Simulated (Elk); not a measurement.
**How the basis cutoff moves the magnetism of Fe3Ge**

Two starts of Fe3Ge are run at each rung of the basis cutoff. Which rung is enough?

Program: Elk 11.2.3 (patched build). Level of theory: PBE; all-electron APW+lo, Dirac cores, scalar-relativistic bands. Results are calculated unless marked as measured.

### Step 1. Starting point

It takes space group Pm-3m (No. 221, cubic). The conventional cell has a = 3.661 Å, b = 3.661 Å, c = 3.661 Å, α = 90.00°, β = 90.00°, γ = 90.00°. Fe has 4 Ge at 2.59 Å and 8 Fe at 2.59 Å nearest. Nearest to Ge lie 12 Fe at 2.59 Å. Farther neighbours are not listed.

Coordinates:

```cif
data_structure
_symmetry_space_group_name_H-M 'P 1'
_symmetry_Int_Tables_number 1
_cell_length_a 3.6605
_cell_length_b 3.6605
_cell_length_c 3.6605
_cell_angle_alpha 90.000
_cell_angle_beta 90.000
_cell_angle_gamma 90.000
_cell_volume 49.05
loop_
_atom_site_label
_atom_site_type_symbol
_atom_site_fract_x
_atom_site_fract_y
_atom_site_fract_z
_atom_site_occupancy
Fe1 Fe 0.00000 0.50000 0.50000 1
Fe2 Fe 0.50000 0.50000 0.00000 1
Fe3 Fe 0.50000 0.00000 0.50000 1
Ge4 Ge 0.00000 0.00000 0.00000 1
```

The cell comes from a database of computed structures and need not be the stable phase.

### Step 2. Rung 1 (rgkmax 4.5), start ferro +++

The ladder starts at a small basis and climbs, to see from where on the results stand still.

Moments are seeded by fields in the spheres (the last three columns under atoms), set against the wanted direction and reduced each loop.

Contents of elk.in:

```
tasks
  0

xctype
  20

rgkmax
  4.5

nempty
  3

swidth
  0.003

reducebf
  0.5

epsengy
  1e-05

maxscl
  100

lmaxi
  2

nrmtscf
  0.5

gmaxvr
  10.0

spinpol
  .true.

sppath
  './'

avec
  6.91734346185 0.00000000000 0.00000000000
  0.00000000000 6.91734346185 0.00000000000
  0.00000000000 0.00000000000 6.91734346185

atoms
  2
  'Fe.in'
  3
  0.0000000000 0.5000000000 0.5000000000   0.000000 0.000000 -0.084000
  0.5000000000 0.5000000000 0.0000000000   0.000000 0.000000 -0.084000
  0.5000000000 0.0000000000 0.5000000000   0.000000 0.000000 -0.084000
  'Ge.in'
  1
  0.0000000000 0.0000000000 0.0000000000   0.000000 0.000000 0.000000

ngridk
  8 8 8
```

Launch:

```console
OMP_NUM_THREADS=2 elk
```

Numbers of over 12 decimals in the logs are rounded to 6 here.

Output:

```text
Warning(init1): few empty states an atom for a second variation :    3.000000000
 they are its basis, with spin, DFT+U, afieldc (12 by default), in Hartree-Fock and RDMFT; 30 and more for pressures
Warning(gndstate): core states of species 2 leak from the muffin-tin :   0.2615624344E-03
Warning(gndstate): degenerate sets left as the solver has them : 1

--- INFO.OUT ---
┌─────────────────────────┐
│ Elk code version 11.2.3 │
└─────────────────────────┘

All units are atomic (Hartree, Bohr, etc.)

┌─────────────────────────────────────────────────┐
│ Ground-state run starting from atomic densities │
└─────────────────────────────────────────────────┘

Lattice vectors :
   6.917343462       0.000000000       0.000000000
   0.000000000       6.917343462       0.000000000
   0.000000000       0.000000000       6.917343462

Species : 1 (Fe)
 parameters loaded from : Fe.in
 name : iron
 nuclear charge    :   -26.00000000
 electronic charge :    26.00000000
 atomic mass :    101799.2075
 muffin-tin radius :    2.400000000
 number of radial points in muffin-tin :    249
 inner part over the whole radius :   0.9689780487E-02
 number on inner part of muffin-tin    :    172
 approximate nuclear radius :   0.7160107270E-04
 number of mesh points to nuclear radius :     76
 atomic positions (lattice), magnetic fields (Cartesian) :
  1 :   0.00000000  0.50000000  0.50000000    0.00000000  0.00000000 -0.08400000
  2 :   0.50000000  0.50000000  0.00000000    0.00000000  0.00000000 -0.08400000
  3 :   0.50000000  0.00000000  0.50000000    0.00000000  0.00000000 -0.08400000

Species : 2 (Ge)
 parameters loaded from : Ge.in
 name : germanium
 nuclear charge    :   -32.00000000
 electronic charge :    32.00000000
 atomic mass :    132414.6196
 muffin-tin radius :    2.400000000
 number of radial points in muffin-tin :    249
 inner part over the whole radius :   0.9968923503E-02
 number on inner part of muffin-tin    :    173
 approximate nuclear radius :   0.7637961215E-04
 number of mesh points to nuclear radius :     78
 atomic positions (lattice), magnetic fields (Cartesian) :
  1 :   0.00000000  0.00000000  0.00000000    0.00000000  0.00000000  0.00000000

Total number of atoms per unit cell :    4
Total muffin-tin volume :    231.6233432
 ratio of muffin-tin to unit cell volume :   0.6997844794

Spin treatment :
 spin-polarised
 global magnetic field (Cartesian) :    0.000000000       0.000000000       0.000000000
 collinear magnetisation in z-direction

Number of Bravais lattice symmetries :   48
Number of crystal symmetries         :   48
Crystal has inversion symmetry
Real symmetric eigensolver will be used

k-point grid :      8     8     8
k-point offset :    0.000000000       0.000000000       0.000000000
k-point set is reduced with full crystal symmetry group
Total number of k-points :       35

Muffin-tin radius times maximum |G+k| :    4.500000000
 using average radius
Maximum |G+k| for APW functions       :    1.875000000
Maximum (1/2)|G+k|²                   :    1.757812500
Maximum |G| for potential and density :    10.00000000
Constant for pseudocharge density :    6
 order of it for each species :   13  13
 order of it for pair densities of each species (exact exchange by exxq0 0: 13) :    4   4
Radial integration step length :    1

G-vector grid sizes :     24    24    24
Number of G-vectors :     5575

Maximum angular momentum used for
 APW functions            :    8
 outer part of muffin-tin :    6
 inner part of muffin-tin :    2

Number of empty states         :     12
Total number of valence states :     88
Total number of core states    :     48

Third-order local-orbitals added for an l without core states : T
Total number of local-orbitals :     89

Exchange-correlation functional :     20     0     0
 Perdew-Burke-Ernzerhof, Phys. Rev. Lett. 77, 3865 (1996)
 gradient requirement :    1
 generalised gradient approximation (GGA)

Smearing type :    3
 Fermi-Dirac
Smearing width :   0.3000000000E-02
Effective electronic temperature (K) :    947.3250744

Mixing type :    3
 Broyden mixing, J. Phys. A: Math. Gen. 17, L317 (1984)

Kohn-Sham potential initialised from atomic data

┌──────────────────────────────┐
│ Self-consistent loop started │
└──────────────────────────────┘

┌─────────────────┐
│ Loop number : 1 │
└─────────────────┘

Energies :
 Fermi                       :     0.235243
 sum of occupied eigenvalues :     -3422.8145030691
 electron kinetic            :      6012.1737404868
 core electron kinetic       :      5435.4356869460
 Coulomb                     :     -11682.153360205
 Coulomb potential           :     -9108.4881853887
 nuclear-nuclear             :     -1006.8957302791
 electron-nuclear            :     -12281.966735003
 Hartree                     :      1606.7091050775
 Madelung                    :     -7127.9092675105
 xc potential                :     -326.16157348234
 xc effective B-field        :    -0.301039
 external B-field            :      0.000000
 exchange                    :     -242.33649234476
 correlation                 :     -5.221776
 electron entropic           :    -0.30625116457430E-02
 total energy                :     -5917.5409508220
 (external B-field energy excluded from total)

Density of states at Fermi energy :    101.1447109
 (states/Hartree/unit cell)

Estimated indirect band gap :   0.3158374985E-03
 from k-point 5 to k-point 3
Estimated direct band gap   :   0.5948771664E-03
 at k-point 15

Charges :
 core                        :    48.00000000
 valence                     :    62.00000000
 interstitial                :    4.071330002
 muffin-tins (core leakage)
  species : 1 (Fe)
   atom 1                    :    25.10027989     ( -0.4826528611E-04)
   atom 2                    :    25.10027989     ( -0.4826528611E-04)
   atom 3                    :    25.10027989     ( -0.4826528611E-04)
  species : 2 (Ge)
   atom 1                    :    30.62783033     (  0.2795193885E-03)
 total in muffin-tins        :    105.9286700
 total calculated charge     :    109.9996142
 total charge                :    110.0000000
 error                       :   0.3857543995E-03

Moments :
 interstitial                :   0.2129226791E-01
 muffin-tins
  species : 1 (Fe)
   atom 1                    :    2.202850159
   atom 2                    :    2.202850159
   atom 3                    :    2.202850159
  species : 2 (Ge)
   atom 1                    :  -0.8602883033E-01
 total in muffin-tins        :    6.522521647
 total moment                :    6.543813915

[... earlier loops left out ...]

┌──────────────────┐
│ Loop number : 18 │
└──────────────────┘

Energies :
 Fermi                       :     0.325522
 sum of occupied eigenvalues :     -3414.3154518179
 electron kinetic            :      6014.5105003602
 core electron kinetic       :      5435.1829434965
 Coulomb                     :     -11683.971940943
 Coulomb potential           :     -9107.1293386460
 nuclear-nuclear             :     -1006.8957302791
 electron-nuclear            :     -12286.979401034
 Hartree                     :      1609.9031903704
 Madelung                    :     -7130.4072716196
 xc potential                :     -321.52982921726
 xc effective B-field        :    -0.166787
 external B-field            :      0.000000
 exchange                    :     -242.43873009351
 correlation                 :     -5.228060
 electron entropic           :    -0.37788021568581E-02
 total energy                :     -5917.1320095774
 (external B-field energy excluded from total)

Density of states at Fermi energy :    129.8327918
 (states/Hartree/unit cell)

Estimated indirect band gap :   0.1958105696E-03
 from k-point 23 to k-point 1
Estimated direct band gap   :   0.1077767399E-02
 at k-point 35

Charges :
 core                        :    48.00000000
 valence                     :    62.00000000
 interstitial                :    3.995190984
 muffin-tins (core leakage)
  species : 1 (Fe)
   atom 1                    :    25.08466024     ( -0.4826528896E-04)
   atom 2                    :    25.08466024     ( -0.4826528896E-04)
   atom 3                    :    25.08466024     ( -0.4826528896E-04)
  species : 2 (Ge)
   atom 1                    :    30.75082830     (  0.2615624344E-03)
 total in muffin-tins        :    106.0048090
 total calculated charge     :    109.9996637
 total charge                :    110.0000000
 error                       :   0.3362993254E-03

Moments :
 interstitial                :   0.5107246362E-01
 muffin-tins
  species : 1 (Fe)
   atom 1                    :    1.535620853
   atom 2                    :    1.535620853
   atom 3                    :    1.535620853
  species : 2 (Ge)
   atom 1                    :  -0.5565214057E-01
 total in muffin-tins        :    4.551210419
 total moment                :    4.602282882

┌──────────────────────────────┐
│ Self-consistent loop stopped │
└──────────────────────────────┘

Warning : core states of species 2 leak from the muffin-tin :   0.2615624344E-03

Warning : degenerate sets left as the solver has them : 1

Wrote STATE.OUT
```

Run time: 47 s. Hardware: 2 threads of Intel Xeon Platinum 8488C (Sapphire Rapids), shared host; peak memory 0.09 GiB; 90 s of CPU time.

Spin moment in the muffin-tin sphere by atom:

| atom | spin moment in the muffin-tin sphere (μB) |
| --- | --- |
| Fe1 | 1.54 |
| Fe2 | 1.54 |
| Fe3 | 1.54 |
| Ge4 | -0.06 |

Read from the output:

| Quantity | Value |
| --- | --- |
| magnetization | 4.602 μB |
| final state | ferromagnetic |

After 18 cycles the largest moment stands at 1.54 μB.

### Step 3. Rung 1 (rgkmax 4.5), start ferri ++-

The second start gives the energy difference between the two end states, the quantity that is followed up the ladder.

elk.in, as its differences from that of step 2:

```diff
@@ -50,3 +50,3 @@
   0.5000000000 0.5000000000 0.0000000000   0.000000 0.000000 -0.084000
-  0.5000000000 0.0000000000 0.5000000000   0.000000 0.000000 -0.084000
+  0.5000000000 0.0000000000 0.5000000000   0.000000 0.000000 0.084000
   'Ge.in'
```

Launch:

```console
OMP_NUM_THREADS=2 elk
```

Output:

```text
Warning(init1): few empty states an atom for a second variation :    3.000000000
 they are its basis, with spin, DFT+U, afieldc (12 by default), in Hartree-Fock and RDMFT; 30 and more for pressures
Warning(gndstate): core states of species 2 leak from the muffin-tin :   0.2618534961E-03

--- INFO.OUT ---
┌─────────────────────────┐
│ Elk code version 11.2.3 │
└─────────────────────────┘

All units are atomic (Hartree, Bohr, etc.)

┌─────────────────────────────────────────────────┐
│ Ground-state run starting from atomic densities │
└─────────────────────────────────────────────────┘

Lattice vectors :
   6.917343462       0.000000000       0.000000000
   0.000000000       6.917343462       0.000000000
   0.000000000       0.000000000       6.917343462

Species : 1 (Fe)
 muffin-tin radius :    2.400000000
 atomic positions (lattice), magnetic fields (Cartesian) :
  1 :   0.00000000  0.50000000  0.50000000    0.00000000  0.00000000 -0.08400000
  2 :   0.50000000  0.50000000  0.00000000    0.00000000  0.00000000 -0.08400000
  3 :   0.50000000  0.00000000  0.50000000    0.00000000  0.00000000  0.08400000

Species : 2 (Ge)
 muffin-tin radius :    2.400000000
 atomic positions (lattice), magnetic fields (Cartesian) :
  1 :   0.00000000  0.00000000  0.00000000    0.00000000  0.00000000  0.00000000

Total number of atoms per unit cell :    4
Total muffin-tin volume :    231.6233432
 ratio of muffin-tin to unit cell volume :   0.6997844794

Spin treatment :
 spin-polarised
 global magnetic field (Cartesian) :    0.000000000       0.000000000       0.000000000
 collinear magnetisation in z-direction

Number of Bravais lattice symmetries :   48
Number of crystal symmetries         :   16
Crystal has inversion symmetry
[...]
nuclear-nuclear             :     -1006.8957302791
 electron-nuclear            :     -12287.015565802
 Hartree                     :      1609.9203354203
 Madelung                    :     -7130.4315233445
 xc potential                :     -321.53254390904
 xc effective B-field        :    -0.157956
 external B-field            :      0.000000
 exchange                    :     -242.43308998456
 correlation                 :     -5.228514
 electron entropic           :    -0.49739022440253E-02
 total energy                :     -5917.1202287257
 (external B-field energy excluded from total)

Density of states at Fermi energy :    168.6534261
 (states/Hartree/unit cell)

Estimated indirect band gap :   0.2584918764E-03
 from k-point 34 to k-point 1
Estimated direct band gap   :   0.1109471186E-02
 at k-point 5

Charges :
 core                        :    48.00000000
 valence                     :    62.00000000
 interstitial                :    3.994356543
 muffin-tins (core leakage)
  species : 1 (Fe)
   atom 1                    :    25.07661678     ( -0.4826529253E-04)
   atom 2                    :    25.07661678     ( -0.4826529253E-04)
   atom 3                    :    25.09541173     ( -0.4826529252E-04)
  species : 2 (Ge)
   atom 1                    :    30.75699817     (  0.2618534961E-03)
 total in muffin-tins        :    106.0056435
 total calculated charge     :    109.9995850
 total charge                :    110.0000000
 error                       :   0.4150194171E-03

Moments :
 interstitial                :   0.2696529155E-01
 muffin-tins
  species : 1 (Fe)
   atom 1                    :    1.637692577
   atom 2                    :    1.637692577
   atom 3                    :   -1.344740208
  species : 2 (Ge)
   atom 1                    :  -0.8509510546E-02
 total in muffin-tins        :    1.922135435
 total moment                :    1.949100726

┌──────────────────────────────┐
│ Self-consistent loop stopped │
└──────────────────────────────┘

Warning : core states of species 2 leak from the muffin-tin :   0.2618534961E-03

Wrote STATE.OUT
```

Wall time 3.7 min (2 threads); peak memory 0.1 GiB.

Spin moment in the muffin-tin sphere by atom:

```csv
atom,spin moment in the muffin-tin sphere (μB)
Fe1,1.64
Fe2,1.64
Fe3,-1.34
Ge4,-0.01
```

Numbers from this step:

```
magnetization : 1.949 μB
final state   : ferrimagnetic
```

This start lies +106.9 meV a seeded atom from the first; its largest moment is 1.64 μB.

### Step 4. Rung 2 (rgkmax 5.5), start ferro +++

elk.in, as its differences from that of step 3:

```diff
@@ -7,3 +7,3 @@
 rgkmax
-  4.5
+  5.5
 
@@ -31,3 +31,3 @@
 gmaxvr
-  10.0
+  12.0
 
@@ -50,3 +50,3 @@
   0.5000000000 0.5000000000 0.0000000000   0.000000 0.000000 -0.084000
-  0.5000000000 0.0000000000 0.5000000000   0.000000 0.000000 0.084000
+  0.5000000000 0.0000000000 0.5000000000   0.000000 0.000000 -0.084000
   'Ge.in'
```

Launch:

```console
OMP_NUM_THREADS=2 elk
```

Output:

```text
Warning(init1): few empty states an atom for a second variation :    3.000000000
 they are its basis, with spin, DFT+U, afieldc (12 by default), in Hartree-Fock and RDMFT; 30 and more for pressures
Warning(gndstate): core states of species 2 leak from the muffin-tin :   0.2549327830E-03

--- INFO.OUT ---
┌─────────────────────────┐
│ Elk code version 11.2.3 │
└─────────────────────────┘

All units are atomic (Hartree, Bohr, etc.)

┌─────────────────────────────────────────────────┐
│ Ground-state run starting from atomic densities │
[...]
error                       :   0.1255713516E-02

Moments :
 interstitial                :   0.2584163295E-01
 muffin-tins
  species : 1 (Fe)
   atom 1                    :    2.170064833
   atom 2                    :    2.170064833
   atom 3                    :    2.170064833
  species : 2 (Ge)
   atom 1                    :  -0.1220356265
 total in muffin-tins        :    6.388158873
 total moment                :    6.414000506

┌──────────────────────────────┐
│ Self-consistent loop stopped │
└──────────────────────────────┘

Warning : core states of species 2 leak from the muffin-tin :   0.2549327830E-03

Wrote STATE.OUT

[key lines of the parts left out:]
total energy                :     -5917.3908315901
```

It took 57 s on 2 threads; peak memory 0.1 GiB; 1.8 min of CPU time.

Read from the output:

```
magnetization  : 6.414 μB
final state    : ferromagnetic
largest moment : 2.170 μB
```

The largest moment moves by +0.63 μB from rung 1, at 1.2 times its CPU time.

### Step 5. Rung 2 (rgkmax 5.5), start ferri ++-

elk.in, as its differences from that of step 4:

```diff
@@ -50,3 +50,3 @@
   0.5000000000 0.5000000000 0.0000000000   0.000000 0.000000 -0.084000
-  0.5000000000 0.0000000000 0.5000000000   0.000000 0.000000 -0.084000
+  0.5000000000 0.0000000000 0.5000000000   0.000000 0.000000 0.084000
   'Ge.in'
```

Launch:

```console
OMP_NUM_THREADS=2 elk
```

Output:

```text
Warning(init1): few empty states an atom for a second variation :    3.000000000
 they are its basis, with spin, DFT+U, afieldc (12 by default), in Hartree-Fock and RDMFT; 30 and more for pressures
Warning(gndstate): core states of species 2 leak from the muffin-tin :   0.2551814472E-03

--- INFO.OUT ---
┌─────────────────────────┐
│ Elk code version 11.2.3 │
└─────────────────────────┘

All units are atomic (Hartree, Bohr, etc.)

┌─────────────────────────────────────────────────┐
│ Ground-state run starting from atomic densities │
[...]
error                       :   0.1085531559E-02

Moments :
 interstitial                :   0.1511880816E-01
 muffin-tins
  species : 1 (Fe)
   atom 1                    :    1.988154830
   atom 2                    :    1.988154830
   atom 3                    :   -1.924451925
  species : 2 (Ge)
   atom 1                    :  -0.2520313243E-01
 total in muffin-tins        :    2.026654603
 total moment                :    2.041773411

┌──────────────────────────────┐
│ Self-consistent loop stopped │
└──────────────────────────────┘

Warning : core states of species 2 leak from the muffin-tin :   0.2551814472E-03

Wrote STATE.OUT

[key lines of the parts left out:]
total energy                :     -5917.3719914506
```

Wall time 3.4 min (2 threads); peak memory 0.11 GiB.

Read from the output:

- magnetization: 2.042 μB
- final state: ferrimagnetic
- largest moment: 1.988 μB

This start lies +170.9 meV a seeded atom from the first, a change of +64.0 meV since rung 1; its largest moment is 1.99 μB.

(Part 1 of 2 ends here.)

[Logs and program files are shortened in this print: banners, set-up blocks, solver, clock and traceback lines can be left out without a mark of their own.]

[Logs are printed without paths, hosts, clocks, repeated set-up lines and the standing remarks that a program may print on its own settings, such as how far it seeks lower states.]

[Hosts, paths, dates, database ids (printed as entryN), source tags and the programs' standing remarks are cut or masked in the printed files.]

[Where a cell is said to come from a database of computed structures, the database is the Materials Project.]
